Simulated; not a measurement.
# Calculated records

Some values are withheld and marked by numbers in brackets.

```json
{"subject": "Bands by layer and vacuum level of the (100) face of CsCl-type TiAu (10-atom slab)", "lattice_ang": [[3.254, 0.0, 0.0], [0.0, 3.254, 0.0], [0.0, 0.0, 28.643]], "atoms": [["Au", 0.0, 0.0, 0.7292], ["Ti", 0.5, 0.5, 0.6817], ["Au", 0.0, 0.0, 0.6227], ["Ti", 0.5, 0.5, 0.5722], ["Au", 0.0, 0.0, 0.5198], ["Ti", 0.5, 0.5, 0.4658], ["Au", 0.0, 0.0, 0.4148], ["Ti", 0.5, 0.5, 0.358], ["Au", 0.0, 0.0, 0.3012], ["Ti", 0.5, 0.5, 0.2444]], "method": "DFT, LDA, plane-wave PAW, default files, scalar-relativistic", "program": "unnamed code", "settings_of_one_run": "cutoff 420 eV, 12×12×1 k-mesh, Fermi-Dirac occupations, smearing width 0.05 eV, photon energies (21.2, 60, 1486.7, 8047.8, 9251.7) eV, gaussian fwhm 0.15 eV, lorentzian fwhm at zero 0.05 eV, sample temperature 300 K, light linear, analyser angle 10 deg from the beam (unpolarised) or the polarisation (linear), emission gaussian fwhm 0.2 eV, DOS method Gaussian, spectral half width 0.15 eV, supercell matrix ([1, 0, 0], [0, 1, 0], [0, 0, 1]), primitive lattice ([3.254, 0.0, 0.0], [0.0, 3.254, 0.0], [0.0, 0.0, 28.643]) Å, paw, dipole on, PAW set soft 2", "cost": "2 runs, 86 s in all on 8 threads of Arm Neoverse V1, shared host (the runs of this entry)", "notes": "The program’s warnings: vacuum density over bound and xc potential rough in thin density. Spin–orbit coupling is left out, which matters for the heavy atoms here.", "results": {"work_function": "[1]", "au_5d_centre_of_the_filled_part_above_minus_10_ev_from_the_plotted_curve_layer_1": "-4.48 eV", "au_5d_centre_of_the_filled_part_above_minus_10_ev_from_the_plotted_curve_layer_3": "-5.05 eV", "au_5d_centre_of_the_filled_part_above_minus_10_ev_from_the_plotted_curve_middle": "-5.13 eV", "ti_3d_centre_of_the_filled_part_above_minus_10_ev_from_the_plotted_curve_middle": "-2.24 eV"}}
```

**Question.** What are the withheld values?

[1] work function (TiAu): 5.29 eV (other face 4.09 eV). The Fermi level of the (100) face of CsCl-type TiAu (10-atom slab) lies 5.29 eV (other face 4.09 eV) below the vacuum.

[Logs are printed without paths, hosts, clocks, repeated set-up lines and the standing remarks that a program may print on its own settings, such as how far it seeks lower states.]

[Hosts, paths, dates, database ids (printed as entryN), source tags and the programs' standing remarks are cut or masked in the printed files.]

[Maps of the electrostatic potential energy from the program leave out the sawtooth potential of an applied field or a dipole correction, so their vacuum need not be flat; work functions include it.]
